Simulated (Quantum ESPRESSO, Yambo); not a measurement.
A series of runs on SiC (P6_3mc).

It takes space group P6_3mc (No. 186, hexagonal). Conventional cell: a = 3.074 Å, b = 3.074 Å, c = 5.045 Å, α = 90.00°, β = 90.00°, γ = 120.00°. Si has 4 C at 1.88 to 1.90 Å nearest. Nearest to C lie 4 Si at 1.88 to 1.90 Å. Farther neighbours are not listed.

```xyz
4
Lattice="3.0735 0.0000 0.0000 -1.5368 2.6617 0.0000 0.0000 0.0000 5.0452" Properties=species:S:1:pos:R:3 pbc="T T T"
Si    0.0000    1.7745    2.5206
Si    1.5368    0.8872    5.0432
C     0.0000    1.7745    4.4166
C     1.5368    0.8872    1.8940
```

The cell and positions are those that the Materials Project relaxed with its own functionals (PBE, PBE+U or r2SCAN), kept fixed.

G0W0 on PBE (3×3×4 mesh, Godby-Needs plasmon pole) with the bands raised and the other setting held. Program: Yambo 5.3.0.

```tsv
run	1000 / bands	G0W0 gap (eV)
495 bands, screening to 210.9 eV	2.02	3.062
356 bands, screening to 210.9 eV	2.809	3.050
131 bands, screening to 210.9 eV	7.634	2.948
68 bands, screening to 210.9 eV	14.71	2.834
36 bands, screening to 210.9 eV	27.78	2.792
```

Q: Fit the values against 1000 / bands by a straight line and predict the withheld run, 234 bands, screening to 210.9 eV (1000 / bands = 4.274). How good is the prediction?

Least squares: the means are x = 10.99 and y = 2.937 eV; Σ(x − x̄)(y − ȳ) = -4.897 and Σ(x − x̄)² = 454.3, so the slope is -0.01078.

G0W0: 3.056 −0.01078 x eV, with an r.m.s. residual of 0.038 eV. It predicts 3.010 eV; the run gave 3.021 eV, a miss of +0.011 eV, 4 % of the range of the series. The miss is well under the scatter of the fit, which is partly luck.

With all rows in place the slope between neighbours lies between -0.02198 and -0.003215, so the series is no line and its intercept is not to be trusted; the two rows nearest to it give 3.090 eV.

Bands and cutoff are coupled, so one setting never gives the basis limit.

Limits: not at the basis limit; coarse k mesh.

Measured cost of this study's runs, whether or not they are used above (PBE, SiC, 4 atoms, cutoff 74 Ry), all on 4 MPI ranks of Arm Neoverse V1, shared host:

| program | run | k-mesh | bands | wall time |
| --- | --- | --- | --- | --- |
| Quantum ESPRESSO's pw.x | SCF | 6×6×4 | – | 5.1 s |
| Quantum ESPRESSO's pw.x | states at fixed density | 3×3×4 | 495 | 81 s |

Each time is that of one step. Some steps read the files of earlier runs, which need not all be listed here.

[Paths, hosts, dates, memory and timing lines, banners, echoed tables and standing remarks are left out of the program output.]

[Logs are printed without paths, hosts, clocks, repeated set-up lines and the standing remarks that a program may print on its own settings, such as how far it seeks lower states.]

[Runs of the session that timed out or met a known fault of the program may be left out.]

[Hosts, paths, dates, database ids (printed as entryN), source tags and the programs' standing remarks are cut or masked in the printed files.]

[This study's Quantum ESPRESSO runs used version 7.5.]
